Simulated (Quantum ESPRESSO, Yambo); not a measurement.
# BN (R3m): G0W0 with Yambo, start to end, part 2 of 3

How does a plane-wave GW calculation on BN (R3m) run from the first input to the gap?

Quantum ESPRESSO 7.5 and Yambo 5.3.0; LDA and many-body steps on it, plane waves. Known limits of the many-body steps: not at the basis limit; coarse k mesh.

So far. Step 2 (Ground state): The gap is indirect, with the least direct gap 0.69 eV higher. Step 3 (Bands along the symmetry lines): The gap is 4.076 eV, −0.018 eV from the run before at this level.

**4. Empty states on the mesh, 4×4×4 mesh, 45 bands**

Level of this step: DFT, LDA, plane waves, norm-conserving pseudopotentials (Quantum ESPRESSO).

The sums over transitions need many empty states on a uniform mesh; this step solves for them.

pw.in reads:

```
&control
  calculation = 'nscf'
  prefix = 'x'
  outdir = 'o'
  pseudo_dir = 'pseudo'
/
&system
  ibrav = 0
  nat = 2
  ntyp = 2
  ecutwfc = 72.0
  nbnd = 45
  force_symmorphic = .true.
/
&electrons
  conv_thr = 1e-9
  electron_maxstep = 80
  diago_full_acc = .true.
  diago_thr_init = 5e-6
/
ATOMIC_SPECIES
  B 10.81 B.upf
  N 14.007 N.upf
CELL_PARAMETERS angstrom
  1.2511217832 0.7223354983 3.3729344033
  -1.2511217832 0.7223354983 3.3729344033
  0.0000000000 -1.4446709967 3.3729344033
ATOMIC_POSITIONS crystal
  B 0.9996712000 0.9996712000 0.9996712000
  N 0.3327618000 0.3327618000 0.3327618000
K_POINTS automatic
  4 4 4 0 0 0
```

Started as:

```sh
$ OMP_NUM_THREADS=1 mpirun -n 8 pw.x -nk 4 -in pw.in > pw.out
```

Log:

```text
[banner, memory and clock lines left out]
Program PWSCF v.7.5 starts

     Atomic positions and unit cell read from directory:
     o/x.save/

     Message from routine setup:
     using ibrav=0 with symmetry is DISCOURAGED, use correct ibrav instead

     bravais-lattice index     =            0
     lattice parameter (alat)  =       6.9340  a.u.
     unit-cell volume          =     123.4225 (a.u.)^3
     number of atoms/cell      =            2
     number of atomic types    =            2
     number of electrons       =         8.00
     number of Kohn-Sham states=           45
     kinetic-energy cutoff     =      72.0000  Ry
     charge density cutoff     =     288.0000  Ry
     Exchange-correlation= SLA  PW   NOGX NOGC
                           (   1   4   0   0   0   0   0)

     celldm(1)=   6.933972  celldm(2)=   0.000000  celldm(3)=   0.000000
     celldm(4)=   0.000000  celldm(5)=   0.000000  celldm(6)=   0.000000

     crystal axes: (cart. coord. in units of alat)
               a(1) = (   0.340970   0.196859   0.919231 )
               a(2) = (  -0.340970   0.196859   0.919231 )
               a(3) = (   0.000000  -0.393718   0.919231 )

     reciprocal axes: (cart. coord. in units 2 pi/alat)
               b(1) = (  1.466404  0.846629  0.362622 )
               b(2) = ( -1.466404  0.846629  0.362622 )
               b(3) = ( -0.000000 -1.693257  0.362622 )
     Pseudo is Norm-conserving + core correction, Zval =  3.0
     Generated using ONCVPSP code by D. R. Hamann
     Using radial grid of 1498 points,  4 beta functions with:
     Pseudo is Norm-conserving + core correction, Zval =  5.0
     Generated using ONCVPSP code by D. R. Hamann
     Using radial grid of 1058 points,  4 beta functions with:
     B                 3.00    10.81000     B ( 1.00)
     N                 5.00    14.00700     N ( 1.00)

      6 Sym. Ops. (no inversion) found

   Cartesian axes

     site n.     atom                  positions (alat units)
         1        B      tau(   1) = (   0.0000000  -0.0000000   2.7567865  )
         2        N      tau(   2) = (   0.0000000  -0.0000000   0.9176550  )

     number of k points=    13
                       cart. coord. in units 2pi/alat
        k(    1) = (   0.0000000   0.0000000   0.0000000), wk =   0.0312500
        k(    2) = (  -0.0000000  -0.4233143   0.0906555), wk =   0.1875000
        k(    3) = (   0.0000000   0.8466287  -0.1813110), wk =   0.0937500
[...]
k(   12) = (   1.0998029   0.2116572  -0.1813110), wk =   0.1875000
        k(   13) = (   0.0000000   0.0000000  -0.5439329), wk =   0.0312500

     Dense  grid:    10205 G-vectors     FFT dimensions: (  40,  40,  40)

     The potential is recalculated from file :
     o/x.save/charge-density

     Starting wfcs are    8 randomized atomic wfcs +   37 random wfcs

     Band Structure Calculation

     End of band structure calculation

          k = 0.0000 0.0000 0.0000 (  1259 PWs)   bands (ev):

   -13.2855   0.0669   2.9699   2.9699   9.1529  15.9408  15.9408  17.2190
    19.1073  29.9463  31.7104  33.4097  33.4097  35.8405  35.8405  40.4329
    44.0902  45.7446  45.7446  46.7351  48.3715  48.3715  52.6631  54.7971
[...]
96.3656  98.7813  98.7813  99.3487 101.5391

          k =-0.0000-0.4233 0.0907 (  1278 PWs)   bands (ev):

[...]
88.9251  93.8735  94.5804  96.6647  99.8925

          k = 0.0000 0.8466-0.1813 (  1278 PWs)   bands (ev):

[...]
60.4283  61.7509  63.0058  64.5756  64.5760  65.4323  68.4749  69.3080
    73.2496  73.8659  74.0089  81.2987  82.0354  85.5077  87.1681  90.2624
    92.8354  93.1100  93.6690  94.1316  96.5691

          k =-0.3666-0.2117 0.1813 (  1281 PWs)   bands (ev):

     [... further k-points ...]

     highest occupied, lowest unoccupied level (ev):     3.7217    8.4011

     XML data file, pseudopotentials, collected wavefunctions
```

Wall time 2 s (8 MPI ranks of AMD EPYC 7B13 (Zen 3), shared host); peak memory 0.05 GiB; 14 s of CPU time.

Numbers from this step:

```
gap                                                           : 4.679 eV
k of the valence top                                          : 0, 0.25, -0.25
k of the conduction bottom                                    : 0, -0.5, -0.5
least direct gap                                              : 5.326 eV
k points computed                                             : 13
lowest point of the top converged band, above the valence top : 86.0776 eV
```

On this mesh the gap is 4.679 eV. The earlier step found 4.094 eV, so this mesh misses an edge.

**5. Conversion and set-up**

This step: Yambo 5.3.0; conversion and set-up on LDA, plane waves, norm-conserving pseudopotentials.

The states are converted to the many-body program's format and the q mesh is built.

Started as:

```sh
$ (cd o/x.save; p2y > p2y.log; mv SAVE ../..); yambo > setup.log
```

Log:

```text
 Yambo, version 5.3.0

 [02] CORE Variables Setup
 =========================

  [02.01] Unit cells
  ==================

  Cell kind             :  Unknown
  Atoms in the cell     :  B  N
  number of B  atoms    :  1
  number of N  atoms    :  1

  List of atomic masses
  Mass of B     :  10.81000
  Mass of N     :  14.00700

  List of atomic coordinates    : [cc]
  B1       :  0.16754E-15 -0.18891E-09   19.115      order 1
  N1       :  0.64122E-17 -0.62883E-10   6.3630      order 2

  Alat factors          :  6.373922  6.373922  6.373922 [a.u.]
  Direct lattice volume :  123.4225 [a.u.]
  Direct lattice vectors:  A[ 1 ]  A[ 2 ]  A[ 3 ]
   A[ 1 ]:  0.370930  0.214156  1.000000  [iru]
   2.364278  1.365016  6.373922  [cc]
   A[ 2 ]: -0.370930  0.214156  1.000000  [iru]
  -2.364278  1.365016  6.373922  [cc]
   A[ 3 ]:  0.000000 -0.428313  1.000000  [iru]
   0.000000 -2.730033  6.373922  [cc]

  Recip. lattice volume :  2.009765 [a.u.]
  Recip. lattice vectors:  B[ 1 ]  B[ 2 ]  B[ 3 ]
   B[ 1 ]:  1.347964  0.778247  0.333333  [iku]
   1.328775  0.767169  0.328588  [cc]
   B[ 2 ]: -1.347964  0.778247  0.333333  [iku]
  -1.328775  0.767169  0.328588  [cc]
   B[ 3 ]: -0.10929E-17  -1.5565      0.33333      [iku]
  -0.10774E-17  -1.5343      0.32859      [cc]

  [02.02] Symmetries
  ==================

  Inversion symmetry    : yes
  Spatial inversion     : no
  Inversion index       :   7
  K-space Time-reversal : yes
  Magnetic symmetries   : no
  Time-reversal derived K-space symmetries:   7  12
  Group table correct   : yes
  Symmetries units      :  [cc]

   [S  1]:   1.0000     -0.76294E-17 -0.73730E-16 -0.42401E-17   1.0000      0.58440E-16  0.51311E-17 -0.10154E-17   1.0000
   [S  2]: -0.50000      0.86603     -0.73730E-16 -0.86603     -0.50000      0.58440E-16 -0.85585E-11 -0.14824E-10   1.0000
   [S  3]: -0.50000     -0.86603     -0.73730E-16  0.86603     -0.50000      0.58440E-16  0.85585E-11 -0.14824E-10   1.0000
   [S  4]:  -1.0000     -0.76294E-17 -0.73730E-16  0.42401E-17   1.0000      0.58440E-16 -0.51311E-17 -0.10154E-17   1.0000
   [S  5]:  0.50000      0.86603     -0.73730E-16  0.86603     -0.50000      0.58440E-16  0.85585E-11 -0.14824E-10   1.0000
   [S  6]:  0.50000     -0.86603     -0.73730E-16 -0.86603     -0.50000      0.58440E-16 -0.85585E-11 -0.14824E-10   1.0000
   [S* 7]:  -1.0000      0.76294E-17  0.73730E-16  0.42401E-17  -1.0000     -0.58440E-16 -0.51311E-17  0.10154E-17  -1.0000
   [S* 8]:  0.50000     -0.86603      0.73730E-16  0.86603      0.50000     -0.58440E-16  0.85585E-11  0.14824E-10  -1.0000
   [S* 9]:  0.50000      0.86603      0.73730E-16 -0.86603      0.50000     -0.58440E-16 -0.85585E-11  0.14824E-10  -1.0000
   [S*10]:   1.0000      0.76294E-17  0.73730E-16 -0.42401E-17  -1.0000     -0.58440E-16  0.51311E-17  0.10154E-17  -1.0000
[...]
K [ 8]         [rlu]:  0.250000  0.250000  0.250000
[...]
K [ 9]         [rlu]:  0.250000  0.250000 -0.500000
[...]
K [10]         [rlu]:  0.250000  0.250000 -0.250000
[...]
K [11]         [rlu]:  0.250000 -0.500000 -0.500000
[...]
K [12]         [rlu]:  0.250000 -0.500000 -0.250000
         WF components:  1270
  K [13]         [rlu]: -0.500000 -0.500000 -0.500000
         WF components:  1278

  [02.05] Energies & Occupations
  ==============================

  [X] === General ===
  [X] Electronic Temperature                        :  0.000000  0.000000 [eV K]
  [X] Bosonic    Temperature                        :  0.000000  0.000000 [eV K]
  [X] Finite Temperature mode                       : no
  [X] El. density                                   :  0.43741E+24 [cm-3]
  [X] Fermi Level                                   :  3.721724 [eV]

  [X] === Gaps and Widths ===
  [X] Conduction Band Min                           :  4.679365 [eV]
  [X] Valence Band Max                              :  0.000000 [eV]
  [X] Filled Bands                                  :   4
  [X] Empty Bands                                   :    5   45
  [X] Direct Gap                                    :  5.325785 [eV]
  [X] Direct Gap localized at k                     :   7
  [X] Indirect Gap                                  :  4.679365 [eV]
  [X] Indirect Gap between kpts                     :   6   7
  [X] Last valence band width                       :  2.413250 [eV]
  [X] 1st conduction band width                     :  5.676047 [eV]

  E @ K [ 1]:  [eV]
  -17.00720  -3.65486  -0.75187  -0.75187   5.43121  12.21910  12.21910  13.49730
  occ @ K [ 1]
[...]
E @ K [ 2]:  [eV]
[...]
occ @ K [ 2]
[...]
E @ K [ 3]:  [eV]
[...]
occ @ K [ 3]
[...]
E @ K [ 8]:  [eV]
[...]
occ @ K [ 8]
[...]
E @ K [ 9]:  [eV]
[...]
occ @ K [ 9]
[...]
E @ K [10]:  [eV]
[...]
occ @ K [10]
[...]
E @ K [11]:  [eV]
[...]
occ @ K [11]
[...]
E @ K [12]:  [eV]
[...]
occ @ K [12]
[...]
E @ K [13]:  [eV]
  -16.72961  -5.68726  -0.76948  -0.76948  10.35541  12.14606  12.14606  12.89632
  occ @ K [13]
   2.000000  2.000000  2.000000  2.000000  0.000000  0.000000  0.000000  0.000000

 [03] Transferred momenta grid and indexing
 ==========================================

 IBZ Q-points                                      :  13
 BZ  Q-points                                      :   64

 K/Q-points units:
 rlu = crystal or reduced units; cc = cartesian coordinates; iku = interal k-units

 Q [ 1]         [rlu]:  0.000000  0.000000  0.000000
 Q [ 2]         [rlu]:  0.64057E-17  0.64057E-17  0.25000
 Q [ 3]         [rlu]: -0.12811E-16 -0.12811E-16 -0.50000
[...]
Q [ 8]         [rlu]:  0.250000  0.250000  0.250000
 Q [ 9]         [rlu]:  0.250000  0.250000  0.500000
 Q [10]         [rlu]:  0.250000  0.250000 -0.250000
 Q [11]         [rlu]:  0.250000  0.500000  0.500000
 Q [12]         [rlu]:  0.250000  0.500000  0.750000
 Q [13]         [rlu]: -0.500000 -0.500000 -0.500000

  [03.01] X indexes
  =================

   [03.01.01] Sigma indexes
   ========================

 [06] Game Over & Game summary
```

(Continued in part 3 of 3.)

[Paths, hosts, dates, memory and timing lines, banners, echoed tables and standing remarks are left out of the program output.]

[Logs are printed without paths, hosts, clocks, repeated set-up lines and the standing remarks that a program may print on its own settings, such as how far it seeks lower states.]

[Runs of the session that timed out or met a known fault of the program may be left out.]

[Hosts, paths, dates, database ids (printed as entryN), source tags and the programs' standing remarks are cut or masked in the printed files.]
